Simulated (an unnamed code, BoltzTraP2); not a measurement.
**Band extrema and thermoelectric coefficients of CaGaSiH**

Wanted: the gap, valleys, effective masses and constant-relaxation-time transport of CaGaSiH.

Calculated with the unnamed code; DFT PBEsol, scalar-relativistic, plane waves, PAW.

**1. Starting point**

It takes space group P3m1 (No. 156, trigonal). The conventional cell has a = 4.091 Å, b = 4.091 Å, c = 4.763 Å, α = 90.00°, β = 90.00°, γ = 120.00°. Nearest to Ca lie 3 H at 2.39 Å and 3 Si at 3.14 Å and 3 Ga at 3.17 Å. Nearest to Ga lie 1 H at 1.75 Å and 3 Si at 2.43 Å. Nearest to Si lie 3 Ga at 2.43 Å and 3 Ca at 3.14 Å. Nearest to H lie 1 Ga at 1.75 Å and 3 Ca at 2.39 Å. Farther neighbours are not listed.

**2. A first look on a coarse mesh**

A coarse mesh with broad smearing shows cheaply whether there is a gap and how far the cell is from rest. The later settings follow from it.

input.yaml reads:

```yaml
crystal:
  lattice:
    - [4.0911, 0.0, 0.0]
    - [-2.04555, 3.542997, 0.0]
    - [0.0, 0.0, 4.7628]
  atoms:
    - { symbol: Ca, position: [0.333333, 0.666667, 0.0] }
    - { symbol: Ga, position: [0.0, 0.0, 0.5568] }
    - { symbol: Si, position: [0.666667, 0.333333, 0.4337] }
    - { symbol: H, position: [0.0, 0.0, 0.925] }
kpoints:
  mp_grid: { grid: [6, 6, 4] }
hamiltonian:
  xc: pbesol
scf:
  occupations: { method: gaussian, width: 0.05 }
output:
  forces: true
  stress: true
  eigenvalues: true
```

Launch:

```sh
$ dft run input.yaml --threads 2 --pin off --max-ram 5120MiB --backend cpu --events-out ev --progress --plain --runs-dir out
```

Numbers of over 12 decimals in the logs are rounded to 6 here.

The log of the run:

```text
Warning: the atoms were moved onto the symmetric positions of the space group found under crystal.symmetry.tolerance 1.0e-5 (fractional; no operation is sought that the atoms, as they stand in a round, miss by more than twice it, and no atom is moved by as much as it), and the run uses the moved positions. Before a round's move an operation carried an atom to 4.09e-6 Å from where it should land, the largest such dist [...]
Engine: dft, aarch64-unknown-linux-gnu
Pseudopotentials: kind: paw
Pseudopotential: Ca, paw, valence charge 10, recommended cutoff 420 eV (normal), Ca.paw
Pseudopotential: Ga, paw, valence charge 13, recommended cutoff 420 eV (normal), Ga.paw
Pseudopotential: Si, paw, valence charge 4, recommended cutoff 420 eV (normal), Si.paw
Pseudopotential: H, paw, valence charge 1, recommended cutoff 420 eV (normal), H.paw
Functional definition: PBEsol
  exchange = pbesol_x
  correlation = pbesol_c
Crystal: 4 atoms, lattice volume = 69.036 Å³
Basis set: ecut = 420 eV, 1347 PW (Γ), exchange–correlation on 60×60×64 points (8 copies of the dense FFT grid, shifted against one another)
Bands: 18, of which v1, the nominal top of the filled ones, is band 14 counted from 1 (13 counted from 0)
Symmetry: 6 space group operations
Space group: P3m1 (ITA 156), of the structure as read, at distance tolerance 4.1e-5 Å
k-points: 24 of 144 (time reversal used)
Non-local potential: Ca, projectors of the file, l = 0: 3, l = 1: 2, l = 2: 2
Non-local potential: Ga, projectors of the file, l = 0: 2, l = 1: 2, l = 2: 3, l = 3: 1
Non-local potential: Si, projectors of the file, l = 0: 2, l = 1: 2, l = 2: 2
Non-local potential: H, projectors of the file, l = 0: 2, l = 1: 1
PAW form: soft (Blöchl's): semilocal exchange-correlation on the pseudo side does not see the compensation charge
PAW frozen core: Ca, regenerated for the run's functional, and the local potential with it (the file was generated under x = pbe(κ = 0.804, μ = 0.219515), c = pbe(β = 0.066725))
PAW frozen core: Ga, regenerated for the run's functional, and the local potential with it (the file was generated under x = pbe(κ = 0.804, μ = 0.219515), c = pbe(β = 0.066725))
PAW frozen core: Si, regenerated for the run's functional, and the local potential with it (the file was generated under x = pbe(κ = 0.804, μ = 0.219515), c = pbe(β = 0.066725))
PAW one-centre angular grid: Ca, 110 points (default); XC on 64 Gauss nodes
PAW one-centre angular grid: Ga, 590 points (default); XC on 64 Gauss nodes
PAW one-centre angular grid: Si, 110 points (default); XC on 64 Gauss nodes
PAW one-centre angular grid: H, 110 points (default); XC on 64 Gauss nodes
Initial density: superposition of atomic densities (neutral atoms: chi_scale 0, normalization atom), corrected by the library's trained network
Initial wavefunctions: pseudopotential atomic-orbital guess
Functional: x = pbesol(κ = 0.804, μ = 0.123457), c = pbesol(β = 0.046)
SCF iter   1: F=—  HF=-6175.728741 eV  |F-HF|=—  |Δ(HF+E_count)|=         —  Δρ=5.52e-3  dr2=2.19e-2  ethr=1.77e-3  ⟨swp⟩=7.0  Hψ=2513  notcnv=0
preconditioner: auto → Resta (q_TF=auto, 2.347 Å⁻¹)  ε∞=3.3  [insulator: Δε(μ)=0.083 eV  Ē_g=15.102 eV  σ=0.050 eV  W_gap=0.73  n_scr=20 (ndim 8)  ℏωp=22.8 eV  f_vac=0.000  D(μ)=0.26/eV (n_scr^D=0)  ε∞_Penn≈3.3]
SCF iter   2: F=—  HF=-6175.723657 eV  |F-HF|=—  |Δ(HF+E_count)|=   5.08e-3  Δρ=2.69e-3  dr2=5.79e-3  ethr=7.83e-5  ⟨swp⟩=2.2  Hψ=694  notcnv=0
SCF iter   3: F=—  HF=-6175.722248 eV  |F-HF|=—  |Δ(HF+E_count)|=   1.41e-3  Δρ=4.83e-4  dr2=1.80e-4  ethr=2.07e-5  ⟨swp⟩=2.0  Hψ=552  notcnv=0
SCF iter   4: F=—  HF=-6175.722218 eV  |F-HF|=—  |Δ(HF+E_count)|=   3.00e-5  Δρ=2.24e-4  dr2=3.25e-5  ethr=6.44e-7  ⟨swp⟩=2.0  Hψ=679  notcnv=0
SCF iter   5: F=—  HF=-6175.722208 eV  |F-HF|=—  |Δ(HF+E_count)|=   9.87e-6  Δρ=8.49e-5  dr2=6.32e-6  ethr=1.16e-7  ⟨swp⟩=2.0  Hψ=672  notcnv=0
SCF iter   6: F=—  HF=-6175.722207 eV  |F-HF|=—  |Δ(HF+E_count)|=   1.23e-6  Δρ=2.33e-5  dr2=5.62e-7  ethr=2.26e-8  ⟨swp⟩=2.0  Hψ=662  notcnv=0
SCF iter   7: F=-6175.722207 eV  HF=-6175.722207 eV  |F-HF|=2.38e-9  |Δ(HF+E_count)|=   8.56e-8  Δρ=5.58e-6  dr2=2.51e-8  ethr=3.57e-10  ⟨swp⟩=5.0  Hψ=1963  notcnv=0
SCF 1 converged in 7 iterations: F = -6175.722207 eV  dr2 = 2.51e-8
  greatest PAW one-centre occupation: 0.995 electrons in one spin orbital (limit 2), on the Ca atom at site 0 (counted from 0), in its partial waves of l = 0
SCF converged after 7 iterations
Free energy (F): -6175.722207 eV
Harris-Foulkes:  -6175.722207 eV  (|F-HF|=2.38e-9)
Internal energy: -6175.722140 eV  (E = F + TS)
E sigma→0 (E₀):  -6175.722173 eV
Entropy (-TS):   -0.000067 eV (-0.017 meV/atom)
Fermi energy:    8.035755 eV
--- Per-component energies (eV) ---
  E_band       = -190.108871
  E_kinetic    = 446.951881
  E_local      = -2900.954313  (includes V_loc(G=0)·N_el)
  E_nonlocal   = 516.172996
  E_hartree    = 1255.837557
  E_xc         = -268.442934
  E_vxc        = -287.552455  (∫ρ·V_xc dr)
  E_paw        = -3284.019887  (= ΣΔE_a)
  E_vpaw       = -476.401386  (= ΣTr[D̂ρ^β])
  E_aug_tail   = -0.001287  (compensation charges beyond the density's cutoff)
  E_ewald      = -1942.279486
  E_core_change = 1.013333  (= ΣΔE_core)
  E_smearing   = -0.000067  (= −TS)
  E_closure    = 0.000000  (closes the sum)
  Σ components = -6175.722207   (vs F -6175.722207, Δ=0.00e0)
--- Forces (eV/Å), atoms counted from 1 ---
  atom   1  Ca     0.00000000    -0.00000000    -0.02791055
  atom   2  Ga     0.00000000    -0.00000000    -0.02480817
  atom   3  Si     0.00000000     0.00000000     0.03332653
  atom   4  H      0.00000000     0.00000000     0.01937970
  max |Σ_I F_I| component: 1.25e-5 eV/Å
--- Stress (GPa, compression-positive) ---
       -2.283437       0.000000       0.000000
        0.000000      -2.283437      -0.000000
        0.000000      -0.000000      -2.381161
  P = ⅓ Tr σ = -2.3160 GPa (-23.160 kbar)
--- Band table (eV; the first three rows and the last of 24) ---
  k-point 0: bands = [... 10 lower, 3.2118, 5.6357, 7.0940, 7.0940, 8.9461, 10.7779, 10.7779, 11.3637]
  k-point 1: bands = [... 10 lower, 1.9882, 6.8932, 7.3257, 7.3257, 9.2877, 9.8112, 9.8112, 10.8534]
  k-point 2: bands = [... 10 lower, 1.0768, 7.6482, 7.6482, 7.9678, 9.2999, 9.2999, 9.3370, 10.2478]
  k-point 23: bands = [... 10 lower, 0.5202, 3.1355, 4.1415, 5.9582, 9.4177, 11.4607, 11.5207, 11.7701]
```

It took 1.4 s on 2 threads of Arm Neoverse V2, shared host; peak memory 0.34 GiB; 2.6 s of CPU time.

The column dr2 measures how far the density is from self-consistency, as an energy; F and HF (Harris–Foulkes) agree once it is small.

A gap read on the k-mesh alone can miss the band edges.

Numbers from this step:

* free energy: -6175.7222 eV
* pressure: -2.316 GPa
* energy per atom: -1543.9305 eV
* volume per atom: 17.26 Å³
* VBM k: 0, 0, -0.5
* CBM k: 0, -0.5, 0
* gap on the ground-state mesh: 0.1514 eV
* direct gap on the ground-state mesh: 1.268 eV

The cell starts stretched (-2.3 GPa), and the mesh shows a gap of 0.15 eV.

**3. Run at the given cell**

The cell keeps its given size, so that the results do not carry the functional's error in volume. The ions relax in it.

input.yaml, the sections that differ from step 2:

```yaml
kpoints:
  mp_grid: { grid: [12, 12, 8] }
scf:
  occupations: { method: gaussian, width: 0.01 }
output:
  forces: true
  stress: true
  eigenvalues: true
  populations: true
  write_density: true
  write_potential: true
  elf: true
  volumetric_format: npy
relax:
  adjacent_minimum: "off"
  f_tol: 0.001
  max_steps: 60
# crystal, hamiltonian: as in step 2
```

The log of the run:

```text
[...]
Warning: output.stress: scf.convergence.dr2_threshold = 1e-9 eV (the default of a walk held to its f_tol) is looser than the 4e-10 eV advised for a printed stress (1e-10 eV for each atom of the cell: 4). What an SCF threshold leaves in a stress goes as its square root, and in the free energy as the threshold itself, and one threshold admits the most on a small cell: [figures from the program's tests cut] Every solve  [...]
[...]
Crystal: 4 atoms, lattice volume = 69.036 Å³
Basis set: ecut = 420 eV, 1347 PW (Γ), exchange–correlation on 60×60×64 points (8 copies of the dense FFT grid, shifted against one another)
Bands: 18, of which v1, the nominal top of the filled ones, is band 14 counted from 1 (13 counted from 0)
Symmetry: 6 space group operations
[...]
k-points: 131 of 1152 (time reversal used)
[...]
SCF iter   1: F=—  HF=-6175.743298 eV  |F-HF|=—  |Δ(HF+E_count)|=         —  Δρ=5.72e-3  dr2=2.36e-2  ethr=1.77e-3  ⟨swp⟩=7.6  Hψ=14160  notcnv=0
[...]
SCF iter   7: F=-6175.736316 eV  HF=-6175.736316 eV  |F-HF|=1.59e-9  |Δ(HF+E_count)|=   6.18e-8  Δρ=5.98e-6  dr2=2.76e-8  ethr=3.57e-10  ⟨swp⟩=8.5  Hψ=15079  notcnv=0
SCF 1 converged in 7 iterations: F = -6175.736316 eV  dr2 = 2.76e-8
[...]
relax step   1: F+E_penalty+E_count = -6175.73631617 eV  Δ(F+E_penalty+E_count) = +0.000e0 eV  max|allowed force component| = 3.001e-2 eV/Å  Δτ_max = 0.0000 Å  (7 SCF iters, dr2 threshold 1.00e-7 eV, accepted)
[...]
iter 1 solved again at ethr=1.26e-5 eV; its pass at ethr=3.10e-3 eV (dr2=3.52e-3 eV) is discarded
[...]
SCF iter   6: F=-6175.735799 eV  HF=-6175.735799 eV  |F-HF|=7.59e-9  |Δ(HF+E_count)|=   1.15e-8  Δρ=5.41e-6  dr2=1.21e-8  ethr=2.01e-10  ⟨swp⟩=8.5  Hψ=15771  notcnv=0
SCF 2 converged in 6 iterations: F = -6175.735799 eV  dr2 = 1.21e-8
relax step   2: F+E_penalty+E_count = -6175.73579864 eV  Δ(F+E_penalty+E_count) = +5.175e-4 eV  max|allowed force component| = 6.196e-2 eV/Å  Δτ_max = 0.0255 Å  (6 SCF iters, dr2 threshold 5.63e-8 eV, rejected (line search))
SCF iter   1: F=—  HF=-6175.737022 eV  |F-HF|=—  |Δ(HF+E_count)|=         —  Δρ=8.96e-4  dr2=1.56e-3  ethr=5.75e-5  ⟨swp⟩=4.2  Hψ=6540  notcnv=0
[...]
SCF iter   6: F=-6175.736562 eV  HF=-6175.736562 eV  |F-HF|=2.49e-9  |Δ(HF+E_count)|=   1.05e-8  Δρ=3.17e-6  dr2=4.05e-9  ethr=2.01e-10  ⟨swp⟩=7.5  Hψ=13567  notcnv=0
SCF 3 converged in 6 iterations: F = -6175.736562 eV  dr2 = 4.05e-9
relax step   3: F+E_penalty+E_count = -6175.73656229 eV  Δ(F+E_penalty+E_count) = -2.461e-4 eV  max|allowed force component| = 1.063e-2 eV/Å  Δτ_max = 0.0095 Å  (6 SCF iters, dr2 threshold 5.63e-8 eV, accepted)
[...]
relax step   4: F+E_penalty+E_count = -6175.73657846 eV  Δ(F+E_penalty+E_count) = -1.617e-5 eV  max|allowed force component| = 4.717e-3 eV/Å  Δτ_max = 0.0026 Å  (5 SCF iters, accepted)
[...]
relax step   5: F+E_penalty+E_count = -6175.73658166 eV  Δ(F+E_penalty+E_count) = -3.207e-6 eV  max|allowed force component| = 7.022e-4 eV/Å  Δτ_max = 0.0006 Å  (4 SCF iters, dr2 threshold 2.79e-9 eV, accepted)
[...]
SCF iter   2: F=-6175.736582 eV  HF=-6175.736582 eV  |F-HF|=3.65e-10  |Δ(HF+E_count)|=   4.68e-6  Δρ=7.10e-7  dr2=3.37e-10  ethr=3.57e-12  ⟨swp⟩=5.0  Hψ=13183  notcnv=0
SCF 6 converged in 2 iterations: F = -6175.736582 eV  dr2 = 3.37e-10
relax step   6: F+E_penalty+E_count = -6175.73658167 eV  Δ(F+E_penalty+E_count) = -1.797e-9 eV  max|allowed force component| = 7.067e-4 eV/Å  Δτ_max = 0.0000 Å  (2 SCF iters, accepted)
SCF converged after 2 iterations
Free energy (F): -6175.736582 eV
[...]
Internal energy: -6175.736582 eV  (E = F + TS)
E sigma→0 (E₀):  -6175.736582 eV
Fermi energy:    8.046334 eV
[...]
--- Forces (eV/Å), atoms counted from 1 ---
  atom   1  Ca     0.00000000    -0.00000000     0.00029503
  atom   2  Ga     0.00000000    -0.00000000    -0.00070446
  atom   3  Si     0.00000000     0.00000000     0.00010639
  atom   4  H      0.00000000     0.00000000     0.00031183
  max |Σ_I F_I| component: 8.79e-6 eV/Å
--- Stress (GPa, compression-positive) ---
       -2.334589       0.000000       0.000000
        0.000000      -2.334589      -0.000000
        0.000000      -0.000000      -2.247617
  P = ⅓ Tr σ = -2.3056 GPa (-23.056 kbar)
--- Band table (eV; the first three rows and the last of 131) ---
  k-point 0: bands = [... 10 lower, 3.2207, 5.6438, 7.0866, 7.0866, 8.9310, 10.7814, 10.7814, 11.3598]
  k-point 1: bands = [... 10 lower, 2.7826, 6.0899, 7.1483, 7.1483, 9.0327, 10.3273, 10.3273, 11.3181]
  k-point 2: bands = [... 10 lower, 1.9979, 6.8973, 7.3169, 7.3169, 9.2755, 9.8128, 9.8128, 10.8511]
  k-point 130: bands = [... 10 lower, 0.5122, 3.1378, 4.1308, 5.9638, 9.4265, 11.4683, 11.5392, 11.7723]
--- Relaxed structure (6 steps of the walk, 5 accepted, 0 SCFs on fresh bases) ---
  F+E_penalty+E_count = -6175.73658167 eV   max|allowed force component| = 7.067e-4 eV/Å
  atoms:
    - { symbol: Ca, position: [0.333333, 0.666667, -0.00187994] }
    - { symbol: Ga, position: [0, 0, 0.556423] }
    - { symbol: Si, position: [0.666667, 0.333333, 0.435067] }
    - { symbol: H, position: [0, 0, 0.925890] }
--- Löwdin populations: 4 sites ---
  site symbol       q [e]
     0     Ca      8.2655
     1     Ga     13.5339
     2     Si      4.6175
     3      H      1.2781
  spilling = 0.010896 (of n_electrons = 28.000000)
```

Elapsed: 38 s, on 2 threads; peak memory 0.5 GiB.

Relaxation path:

```
step  energy less that of the first step (eV)  largest force component (eV/Å)
   1                                   0.0000                          0.0300
   2                                   0.0005                          0.0620
   3                                  -0.0002                          0.0106
   4                                  -0.0003                          0.0047
   5                                  -0.0003                          0.0007
   6                                  -0.0003                          0.0007
```

Relaxation step 2 was tried and not accepted.

The run keeps the 6 symmetry operations that it works with, so distortions that break them were not tested.

The relaxed structure:

```cif
data_structure
_symmetry_space_group_name_H-M 'P 1'
_symmetry_Int_Tables_number 1
_cell_length_a 4.0911
_cell_length_b 4.0911
_cell_length_c 4.7628
_cell_angle_alpha 90.000
_cell_angle_beta 90.000
_cell_angle_gamma 120.000
_cell_volume 69.04
loop_
_atom_site_label
_atom_site_type_symbol
_atom_site_fract_x
_atom_site_fract_y
_atom_site_fract_z
_atom_site_occupancy
Ca1 Ca 0.33333 0.66667 0.99812 1
Ga2 Ga 0.00000 0.00000 0.55642 1
Si3 Si 0.66667 0.33333 0.43507 1
H4 H 0.00000 0.00000 0.92589 1
```

Numbers from this step:

```
free energy                         : -6175.7366 eV
pressure                            : -2.306 GPa
energy per atom                     : -1543.9341 eV
gap on the ground-state mesh        : 0.1673 eV
direct gap on the ground-state mesh : 1.292 eV
```

Valence density in the ac plane at fractional y = 0.000, with atoms of Ga and H within 0.2 Å of it. It is the smooth field of the valence electrons, not physical close to the nuclei.

Values in e/Å³, 16 rows by 14 columns, each cell a mean:
```
 1  1  0  0  0  0  0  0  0  0  0  0  0  1
 1  1  0  0  0  0  0  0  0  0  0  0  0  1
 1  0  0  0  0  0  0  0  0  0  0  0  0  1
 1  0  0  0  0  0  0  0  0  0  0  0  0  0
 2  1  0  0  0  0  0  0  0  0  0  0  1  1
11  5  1  0  0  0  0  0  0  0  0  0  2  7
40 16  2  1  0  0  0  0  0  0  0  1  4 23
29 12  1  1  0  0  0  0  0  0  0  1  3 17
 4  2  1  0  0  0  0  0  0  0  0  0  1  3
 1  1  0  0  0  0  0  0  0  0  0  0  0  1
 0  0  0  0  0  0  0  0  0  0  0  0  0  0
 0  0  0  0  0  0  0  0  0  0  0  0  0  0
 0  0  0  0  0  0  0  0  0  0  0  0  0  0
 0  0  0  0  0  0  0  0  0  0  0  0  0  0
 0  0  0  0  0  0  0  0  0  0  0  0  0  0
 1  0  0  0  0  0  0  0  0  0  0  0  0  0
```
Columns run along a (4.1 Å), rows up along c (4.8 Å). Atoms in or near the plane, at fractional coordinates: Ga at (0.00, 0.56), H at (0.00, 0.93).

Electrostatic potential energy in the ac plane at fractional y = 0.000, with atoms of Ga and H within 0.2 Å of it. With pseudopotentials it is smooth inside the atoms' cores, unlike the true potential.

Ten even steps from '0' (-16 eV) to '9' (10 eV), each cell a mean:
```
03898877789971
03899888889971
67899988899987
56889999999875
01479999998620
00158999998400
00048999997300
00048888887300
00268888888510
23689888898753
78899988999987
99999999999999
99999988999999
99999888899999
99999877889999
47998877789986
```
Columns run along a (4.1 Å; values clipped at the 3rd and 97th percentile), rows up along c (4.8 Å). Atoms in or near the plane, at fractional coordinates: Ga at (0.00, 0.56), H at (0.00, 0.93).

ELF in the ac plane at fractional y = 0.000, with atoms of Ga and H within 0.2 Å of it. It is the smooth field of the valence electrons, not physical close to the nuclei.

Values in units of 1e-1, 16 rows by 14 columns, each cell a mean:
```
10.0 10.0  9.1  4.9  0.7  0.4  0.6  0.7  0.5  0.4  1.7  6.4  9.8 10.0
 9.9  9.9  8.8  5.2  1.0  0.4  0.4  0.4  0.4  0.5  2.1  6.4  9.6  9.9
 8.6  8.2  6.6  4.1  1.6  0.8  0.5  0.5  0.6  0.9  2.4  4.8  7.4  8.3
 4.3  4.1  3.8  3.3  2.5  1.9  1.5  1.4  1.6  2.0  2.8  3.4  3.9  4.1
 1.7  2.1  2.5  3.0  3.8  4.0  3.8  3.7  3.9  4.0  3.5  2.8  2.4  2.0
 0.5  1.0  2.3  3.0  4.6  5.2  5.0  4.9  5.2  5.2  3.9  2.9  1.8  0.8
 2.2  0.4  1.9  3.1  5.2  6.1  5.7  5.5  5.9  6.1  4.3  2.9  1.1  0.4
 0.9  0.5  2.1  3.3  5.6  6.4  5.9  5.7  6.2  6.4  4.7  3.1  1.3  0.4
 1.3  1.7  2.8  3.9  6.1  6.5  5.9  5.7  6.2  6.5  5.3  3.5  2.4  1.5
 2.5  2.6  3.1  4.4  6.0  6.2  6.0  5.8  6.1  6.2  5.5  4.0  2.8  2.5
 2.3  2.5  3.2  4.2  5.2  5.7  6.0  6.0  5.9  5.6  4.8  3.9  2.8  2.4
 1.8  1.9  2.4  3.0  4.1  4.8  5.2  5.3  5.1  4.6  3.7  2.8  2.1  1.8
 1.2  1.2  1.3  1.6  2.1  2.4  2.4  2.4  2.4  2.3  1.9  1.5  1.2  1.2
 2.9  2.4  1.5  1.1  1.0  0.9  1.0  1.0  0.9  0.9  1.0  1.2  1.8  2.6
 8.5  7.7  4.5  1.7  0.5  0.5  0.6  0.7  0.6  0.5  0.8  2.3  6.0  8.0
 9.9  9.7  7.7  3.2  0.6  0.4  0.7  0.9  0.6  0.4  1.1  4.4  9.0  9.8
```
Columns run along a (4.1 Å), rows up along c (4.8 Å). Atoms in or near the plane, at fractional coordinates: Ga at (0.00, 0.56), H at (0.00, 0.93).

(Continued in part 2 of 4.)

[Launcher and loader lines and one remark on files are left out of these logs.]

[Logs are printed without paths, hosts, clocks, repeated set-up lines and the standing remarks that a program may print on its own settings, such as how far it seeks lower states.]

[Hosts, paths, dates, database ids (printed as entryN), source tags and the programs' standing remarks are cut or masked in the printed files.]
